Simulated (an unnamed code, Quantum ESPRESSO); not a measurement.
# TlBr (Pm-3m): from the cell to the phonon bands, part 4 of 4

How does TlBr (Pm-3m) vibrate, and is this structure a minimum?

Quantum ESPRESSO 7.5; DFT LDA, scalar-relativistic, plane waves, PseudoDojo norm-conserving pseudopotentials.

So far, lowest frequency on the path (cm⁻¹): step 13 (the dispersion under another sum rule (asr no)) -1.43.

### Step 14. The same in the unnamed code

The same cell goes through another code at the same cutoff. The files are of one family, but the unnamed code's library holds files of its own making for some heavy elements, so those for Tl may differ. Its k mesh is centred on Γ.

This step: DFT LDA, scalar-relativistic, plane waves, norm-conserving pseudopotentials of its library (PseudoDojo's, some remade) (unnamed code).

Contents of input.yaml:

```yaml
crystal:
  lattice:
    - [3.8373120907, 0.0, 0.0]
    - [0.0, 3.8373120907, 0.0]
    - [0.0, 0.0, 3.8373120907]
  atoms:
    - { symbol: Tl, position: [0.0, 0.0, 0.0] }
    - { symbol: Br, position: [0.5, 0.5, 0.5] }
kpoints:
  mp_grid: { grid: [6, 6, 6] }
hamiltonian:
  xc: lda
  pseudopotentials: { kind: nc, accuracy: standard }
scf:
  occupations: { method: fixed }
output:
  eigenvalues: true
basis:
  ecutwfc: 734.707
phonons:
  method: dfpt
  dielectric: true
  rigid_motions: translations
  qmesh: [2, 2, 2]
  temperatures: { t_max: 1000, t_step: 50 }
  qpath:
    path:
      - [[0.0, 0.0, 0.0], [0.0, 0.5, 0.0], [0.5, 0.5, 0.0], [0.0, 0.0, 0.0], [0.5, 0.5, 0.5], [0.0, 0.5, 0.0]]
      - [[0.5, 0.5, 0.5], [0.5, 0.5, 0.0]]
    npoints: 12
```

The run is started by

```
$ dft run input.yaml --threads 2 --pin off --max-ram 4096MiB --backend cpu --events-out ev --progress --plain --runs-dir out
```

Output:

```text
Warning: basis.ecutwfc = 734.707 eV is below the records' recommended 843.552974 eV, and the density's cutoff is lower with it unless basis.ecutrho_ratio is high enough to keep the records' density cutoff: compare with a run at a higher cutoff
Engine: dft, aarch64-unknown-linux-gnu
Pseudopotentials: kind: nc
Pseudopotential: Tl, nc, valence charge 13, recommended cutoff 843.552974 eV (normal), Tl.nc.paw (PseudoDojo's, or run here from an input of PseudoDojo's; its table is named by hamiltonian.pseudopotentials.accuracy)
Pseudopotential: Br, nc, valence charge 7, recommended cutoff 598.650497 eV (normal), Br.nc.paw (PseudoDojo's, or run here from an input of PseudoDojo's; its table is named by hamiltonian.pseudopotentials.accuracy)
Functional definition: SPW92
  exchange = slater_x
  correlation = pw_c
Crystal: 2 atoms, lattice volume = 56.504 Å³
Basis set: ecut = 734.707 eV, 2517 PW (Γ), exchange–correlation on 72×72×72 points (8 copies of the dense FFT grid, shifted against one another)
Bands: 14, of which v1, the nominal top of the filled ones, is band 10 counted from 1 (9 counted from 0)
Symmetry: 48 space group operations
k-points: 40 of 216 (irreducible under 8 space group operations, time reversal used)
Non-local potential: Tl, projectors of the file, l = 0: 2, l = 1: 2, l = 2: 2
Non-local potential: Br, projectors of the file, l = 0: 2, l = 1: 2, l = 2: 2
Initial density: superposition of atomic densities (chi_scale 0.1, normalization cell, long waves kept (reshape's long-wave potential 0.00 eV rms))
Initial wavefunctions: pseudopotential atomic-orbital guess
Functional: x = slater, c = lda
SCF iter   1: F=—  HF=-2082.491933 eV  |F-HF|=—  |Δ(HF+E_count)|=         —  Δρ=3.44e-2  dr2=1.26e0  ethr=3.10e-3  ⟨swp⟩=5.0  Hψ=2985  notcnv=0  defer=70
preconditioner: auto → none  [insulator: Δε(μ)=0.953 eV  Ē_g=13.713 eV  n_scr=6 (ndim 8)  ℏωp=22.1 eV  f_vac=0.000  ε∞_Penn≈3.6]
SCF iter   2: F=—  HF=-2082.046163 eV  |F-HF|=—  |Δ(HF+E_count)|=   4.46e-1  Δρ=1.01e-2  dr2=9.61e-2  ethr=3.10e-3  ⟨swp⟩=3.0  Hψ=1439  notcnv=0  defer=73
SCF iter   3: F=—  HF=-2082.013332 eV  |F-HF|=—  |Δ(HF+E_count)|=   3.28e-2  Δρ=2.91e-3  dr2=3.20e-3  ethr=4.81e-4  ⟨swp⟩=2.2  Hψ=1296  notcnv=0  defer=74
SCF iter   4: F=—  HF=-2082.012676 eV  |F-HF|=—  |Δ(HF+E_count)|=   6.56e-4  Δρ=6.21e-4  dr2=1.45e-4  ethr=1.60e-5  ⟨swp⟩=2.8  Hψ=837  notcnv=0  defer=74
SCF iter   5: F=—  HF=-2082.012667 eV  |F-HF|=—  |Δ(HF+E_count)|=   9.77e-6  Δρ=5.36e-5  dr2=1.15e-6  ethr=7.26e-7  ⟨swp⟩=2.1  Hψ=887  notcnv=0  defer=64
SCF iter   6: F=—  HF=-2082.012665 eV  |F-HF|=—  |Δ(HF+E_count)|=   1.28e-6  Δρ=1.33e-5  dr2=7.10e-8  ethr=5.73e-9  ⟨swp⟩=2.0  Hψ=924  notcnv=0  defer=11
SCF iter   7: F=—  HF=-2082.012665 eV  |F-HF|=—  |Δ(HF+E_count)|=   2.47e-8  Δρ=4.82e-6  dr2=9.35e-9  ethr=3.55e-10  ⟨swp⟩=2.0  Hψ=792  notcnv=0  defer=11
SCF iter   8: F=-2082.012665 eV  HF=-2082.012665 eV  |F-HF|=2.73e-11  |Δ(HF+E_count)|=   4.23e-9  Δρ=1.84e-7  dr2=3.44e-11  ethr=1.00e-12  ⟨swp⟩=10.1  Hψ=4781  notcnv=0
SCF 1 converged in 8 iterations: F = -2082.012665 eV  dr2 = 3.44e-11
DFPT response loops at Γ: preconditioner auto → none (the input reference at scf.mixing.eps_inf says where Resta's filter doesn't serve); β = 0.50; Broyden in place of MSR1
── the response to a field inside a basis, on 8×8×8 k-points: an SCF that follows is theirs, and a resumed run solves both again ──
Bands: 11, of which v1, the nominal top of the filled ones, is band 10 counted from 1 (9 counted from 0)
k-points: 20
Initial density: handed on by an earlier stage of this run
Initial wavefunctions: pseudopotential atomic-orbital guess (no wavefunctions were taken with the density)
Eigensolver: Dense (20 Hₖ)
SCF iter   1: F=—  HF=-2082.013374 eV  |F-HF|=—  |Δ(HF+E_count)|=         —  Δρ=1.36e-4  dr2=5.65e-6  ethr=1.00e-1
preconditioner: auto → none  [insulator: Δε(μ)=1.692 eV  Ē_g=10.932 eV  n_scr=6 (ndim 8)  ℏωp=22.1 eV  f_vac=0.000  ε∞_Penn≈5.1]
SCF iter   2: F=—  HF=-2082.013373 eV  |F-HF|=—  |Δ(HF+E_count)|=   7.44e-7  Δρ=6.69e-5  dr2=5.62e-7  ethr=2.83e-8
SCF iter   3: F=—  HF=-2082.013373 eV  |F-HF|=—  |Δ(HF+E_count)|=   6.81e-8  Δρ=3.51e-5  dr2=1.04e-7  ethr=2.81e-9
SCF iter   4: F=-2082.013373 eV  HF=-2082.013373 eV  |F-HF|=7.14e-9  |Δ(HF+E_count)|=   6.75e-8  Δρ=1.10e-5  dr2=1.01e-8  ethr=5.18e-10
SCF 1 converged in 4 iterations: F = -2082.013373 eV  dr2 = 1.01e-8
DFPT response loops at Γ: mixed as the last ones told, above
WARN: field response: ε∞ stands inside a basis, on 8×8×8 points; the force constants stand on the 6×6×6 k-mesh, whose period is 8.95 times the interband length at k = (0.0000, 0.0000, -0.5000), direct gap 1.366 eV, under 14: take them and everything formed from them as unconverged, and compare with a denser kpoints.mp_grid
NSCF: frozen V_eff on 20 k-points
NSCF: frozen V_eff on 128 k-points
DFPT response loops at q = (0, 0, -0.5) (fractional): preconditioner auto → Resta (q_TF=auto, 2.295 Å⁻¹)  ε∞=6.6 (no band partly filled); β = 1.00, the filter's whole step (`scf.mixing.beta` (0.50) is not read by the response loops at its default; to damp them type it under 1.00, their step now; it binds the ground state too); Broyden in place of MSR1
NSCF: frozen V_eff on 128 k-points
DFPT response loops at q = (0, -0.5, -0.5) (fractional): mixed as the last ones told, above
NSCF: frozen V_eff on 80 k-points
DFPT response loops at q = (-0.5, -0.5, -0.5) (fractional): mixed as the last ones told, above
SCF converged after 8 iterations
Free energy (F): -2082.012665 eV
Harris-Foulkes:  -2082.012665 eV  (|F-HF|=2.73e-11)
Internal energy: -2082.012665 eV  (E = F + TS)
E sigma→0 (E₀):  -2082.012665 eV
Fermi energy:    6.584181 eV
--- Per-component energies (eV) ---
  E_band       = -19.855341
  E_kinetic    = 972.841927
  E_local      = -1094.317738  (includes V_loc(G=0)·N_el)
  E_nonlocal   = -223.406615
  E_hartree    = 353.612804
  E_xc         = -656.368310
  E_vxc        = -382.198322  (∫ρ·V_xc dr)
  E_ewald      = -1434.374733
  E_smearing   = -0.000000  (= −TS)
  E_closure    = -0.000000  (closes the sum)
  Σ components = -2082.012665   (vs F -2082.012665, Δ=0.00e0)
--- Band table (eV; the first three rows and the last of 40) ---
  k-point 0: bands = [... 6 lower, 1.4897, 4.7853, 4.7853, 4.7853, 13.1469, 13.1469, 14.0412, 14.0412]
  k-point 1: bands = [... 6 lower, 1.1376, 4.9338, 4.9338, 5.0212, 11.7457, 13.3119, 13.5455, 13.5455]
  k-point 2: bands = [... 6 lower, 0.5015, 5.2597, 5.2597, 5.7431, 9.4121, 12.5999, 12.5999, 13.7472]
  k-point 39: bands = [... 6 lower, 3.7029, 4.1156, 4.1156, 4.1156, 8.0698, 8.0698, 8.0698, 19.8721]
--- Phonons (Γ-DFPT): 2 representative perturbations + reference, on 40 of 216 k-points (Σ response iterations 6) ---
  k mesh reduced under 8 symmetry operations, with k and −k counted as one. Each operation leaves every solved perturbation unchanged. A smaller set is not considered because the run solves the response to a homogeneous field
  ASR residual: 2.619e-4 → 0.000e0 eV/Å²; symmetrization residual: 2.203e-6 eV/Å²
  ASR residual per site (eV/Å²): 2.62e-4 4.73e-5
  Γ frequencies (cm⁻¹): 0.00 0.00 0.00 47.38 47.38 47.38
  ε∞ (high-frequency dielectric tensor):
        7.171875    -0.000000     0.000000
       -0.000000     7.171875    -0.000000
        0.000000    -0.000000     7.171875
  ε⁰ (static dielectric tensor: ions relaxed, cell fixed):
       40.676181     0.000000    -0.000000
        0.000000    40.676181    -0.000000
       -0.000000    -0.000000    40.676181
  ε⁰ − ε∞ (ionic part):
       33.504306     0.000000    -0.000000
        0.000000    33.504306    -0.000000
       -0.000000    -0.000000    33.504306
  softest optical mode at Γ: 47.38 cm⁻¹; the repairs (sum rule, projections) moved no ω² at Γ by more than (0.63 cm⁻¹)²
  Born effective charges Z* (e; rows j = field, columns β = displacement):
    site 0:
         2.22741    0.00000    0.00000
         0.00000    2.22741    0.00000
        -0.00000   -0.00000    2.22741
    site 1:
        -2.22741   -0.00000    0.00000
        -0.00000   -2.22741   -0.00000
         0.00000    0.00000   -2.22741
  Z* charge neutrality: 3.315e-3 e pre-enforcement
  solved inside a basis spanned on kpoints, on 8×8×8 k-points transformed towards the longest dipole: ε∞ is read to err by 2.5e-2, Z* by 1.7e-2 e (field_mesh: kpoints solves on kpoints); Z* is corrected for what the basis lacks
  optical modes at Γ without the LO–TO term, one row a degenerate level:
      ω (cm⁻¹)  modes    IR ((D/Å)²/amu)
         47.38      3             5.9776
  optical modes at Γ + LO–TO along q̂ = [1.0000, 0.0000, 0.0000]:
      ω (cm⁻¹)  modes    IR ((D/Å)²/amu)
         47.38      2             3.9851
        112.84      1             1.9925
  optical modes at Γ + LO–TO along q̂ = [0.0000, 1.0000, 0.0000]:
      ω (cm⁻¹)  modes    IR ((D/Å)²/amu)
         47.38      2             3.9851
        112.84      1             1.9925
  optical modes at Γ + LO–TO along q̂ = [0.0000, 0.0000, 1.0000]:
      ω (cm⁻¹)  modes    IR ((D/Å)²/amu)
         47.38      2             3.9851
        112.84      1             1.9925
--- Phonons (arbitrary-q DFPT): 4 irreducible q on the 2×2×2 mesh ---
  q = [0.0000, 0.0000, 0.0000] (star 1, of the zone-centre solve; hermiticity 9.29e-6, symmetrization 5.95e-14): -0.00 -0.00 0.00 47.38 47.38 47.38
  q = [0.0000, 0.0000, -0.5000] (star 3, 4 solved perturbations in 208 linear systems a pass and spin channel, the states on 64 of 216 k-point pairs; hermiticity 6.35e-14, symmetrization 2.60e-12): 24.42 24.42 66.01 66.01 68.87 114.63
  q = [0.0000, -0.5000, -0.5000] (star 3, 4 solved perturbations in 208 linear systems a pass and spin channel, the states on 64 of 216 k-point pairs; hermiticity 2.47e-5, symmetrization 2.88e-12): 19.68 35.87 35.87 51.13 74.84 74.84
  q = [-0.5000, -0.5000, -0.5000] (star 1, 2 solved perturbations on 40 of 216 k-point pairs; hermiticity 3.71e-14, symmetrization 1.28e-12): 44.73 44.73 44.73 99.38 99.38 99.38
  sum rule: each row above includes the acoustic sum rule's correction from the zone centre's row sums; it moved no ω² by more than (0.59 cm⁻¹)²
  mesh force constants: q→R imaginary residual 1.45e-17; ASR residual 2.619e-4 → 0.000e0 eV/Å²; symmetrization residual 1.110e-15 eV/Å²
  interpolated dispersion: 75 rows × 6 modes
  density of states and harmonic sums: on the 16×16×16 q-mesh, interpolated from the force constants of a 2×2×2 supercell (with the dipole–dipole term)
  largest difference from the sums on the solved wave vectors: F 7.13e-2 eV, S 1.04e-4 and C_V 3.22e-5 eV/K
  zero-point energy: 0.021270 eV/cell   skipped modes (ω ≤ 0): 3   left out of the sums: 1.22e-4 of the cell's modes: C_V's classical limit lies that fraction below 3 k_B per atom; for a crystal, a wire or a layer, F and S can be off by more, and a phonons.interpolated_qmesh denser along its periods is the remedy for the sampling
```

Run time: 99 s. Hardware: 2 threads of Arm Neoverse N1, shared host; peak memory 0.54 GiB.

Numbers from this step:

| Item | Value |
| --- | --- |
| sum-rule residual before enforcement | 2.62e-4 eV/Å² |
| miss of the charge sum rule | 0.003315 e |
| estimated error of the dielectric tensor | 0.02462 |
| estimated error of the Born charges | 0.01675 e |
| lowest frequency on the path | 0 cm⁻¹ |
| mean frequency | 57.2 cm⁻¹ |
| Debye temperature (second moment) | 116 K |
| logarithmic mean frequency | 51.4 cm⁻¹ |
| highest optical zone-centre mode (no LO-TO term) | 47.38 cm⁻¹ |
| lowest optical zone-centre mode | 47.38 cm⁻¹ |
| mean high-frequency dielectric constant | 7.172 |
| largest Born charge in size (third of the trace) | 2.227 e |
| mean static dielectric constant | 40.68 |
| highest mode moved by the LO-TO term | 112.8 cm⁻¹ |

Transverse modes. Infrared lines, with heights relative to the strongest:

```tsv
position (cm⁻¹)	label	IR intensity ((D/Å)²/amu), degenerate modes summed, relative
47	T1u	100
```

The log warns that the force constants on this k mesh are to be taken as unconverged.

### Step 15. The two compared: QE PseudoDojo and the unnamed code, library NC

Worked out from the results:

| Item | Value |
| --- | --- |
| root-mean-square difference | 0.02 cm⁻¹ |
| largest difference | 0.02 cm⁻¹ |
| root-mean-square difference on the path | 0.8 cm⁻¹ |
| largest difference on the path | 4.3 cm⁻¹ |

The two runs side by side. Further quantities:

```tsv
quantity	QE PseudoDojo	unnamed code, library NC
mean ε∞	7.782	7.172
largest Born charge in size (e; the first before, the second after the charge sum rule)	2.233	2.227
```

At the solved wavevectors the largest difference (acoustic modes at Γ apart) is 0.02 % of the highest mode (on the interpolated path 4 %); ε∞ differs by 8.5 %.

### Step 16. Outcome

```
space group after relaxation                                                            : Pm-3m
volume per atom                                                                         : 28.3 Å³
gap on the k-mesh                                                                       : 1.37 eV
highest optical zone-centre mode (no LO-TO term)                                        : 47.4 cm⁻¹
highest mode moved by the LO-TO term (probably not converged in the k mesh)             : 108.5 cm⁻¹
mean high-frequency dielectric constant (probably not converged in the k mesh)          : 7.78
largest Born charge in size (third of the trace) (probably not converged in the k mesh) : 2.23 e
mean static dielectric constant (probably not converged in the k mesh)                  : 40.8
q mesh                                                                                  : 2×2×2
lowest mode on the q mesh (acoustic ones at the zone centre apart)                      : 19.7 cm⁻¹
zero-point energy per atom                                                              : 10.6 meV
heat capacity at 300 K                                                                  : 24.8 J/(mol atoms K)
vibrational entropy at 300 K                                                            : 59.9 J/(mol atoms K)
imaginary modes on the q mesh                                                           : none
largest difference from the unnamed code, library NC                                              : 0.02 cm⁻¹
```

What this shows: TlBr (Pm-3m) is dynamically stable on the 2×2×2 mesh; its spectrum reaches 115 cm⁻¹. At the LDA level the optical modes of TlBr (Pm-3m) at the zone centre (no LO-TO term) lie at 47 cm⁻¹. Along the directions run, the highest mode that the macroscopic field moves lies at 108 cm⁻¹. Lattice motion raises the mean dielectric constant from 7.782 to 40.75. ε∞, the Born charges and what follows from them are probably not converged in the k mesh. The Lyddane-Sachs-Teller relation holds: (ωLO/ωTO)² is 5.24 and ε₀/ε∞ is 5.24. QE PseudoDojo and the unnamed code, library NC agree to 0.02 cm⁻¹ (0.02 % of the highest mode compared) on all solved modes but the acoustic ones at Γ, without the LO-TO term. Their interpolated bands part by up to 4 cm⁻¹. The highest LO mode, which hangs on the field response, is 108 against 113 cm⁻¹. The mean ε∞ is 7.782 against 7.172: the first is summed on the ground state's k mesh, while the unnamed code refines the mesh of its field response, and the potentials differ. These are harmonic frequencies at zero temperature: anharmonic shifts and linewidths and thermal expansion are left out. Spin-orbit coupling is left out, which can matter for the heavy elements here. The relaxation ran at 54 Ry, under the 62 Ry recommended for these files; the stress of so short a basis can leave the cell about one per cent too small. The unnamed code warns that the cutoff lies 13 % under the one recommended for these files; agreement at one cutoff is not convergence. The unnamed code's log warns that force constants on this k mesh are to be taken as unconverged, an error that the frequencies of both programs share. The q mesh stands for a supercell only 7.7 Å across, so branches between the solved wavevectors are rough.

[Host names and launcher messages were left out of these logs when they were recorded.]

[Logs are printed without paths, hosts, clocks, repeated set-up lines and the standing remarks that a program may print on its own settings, such as how far it seeks lower states.]

[Hosts, paths, dates, database ids (printed as entryN), source tags and the programs' standing remarks are cut or masked in the printed files.]
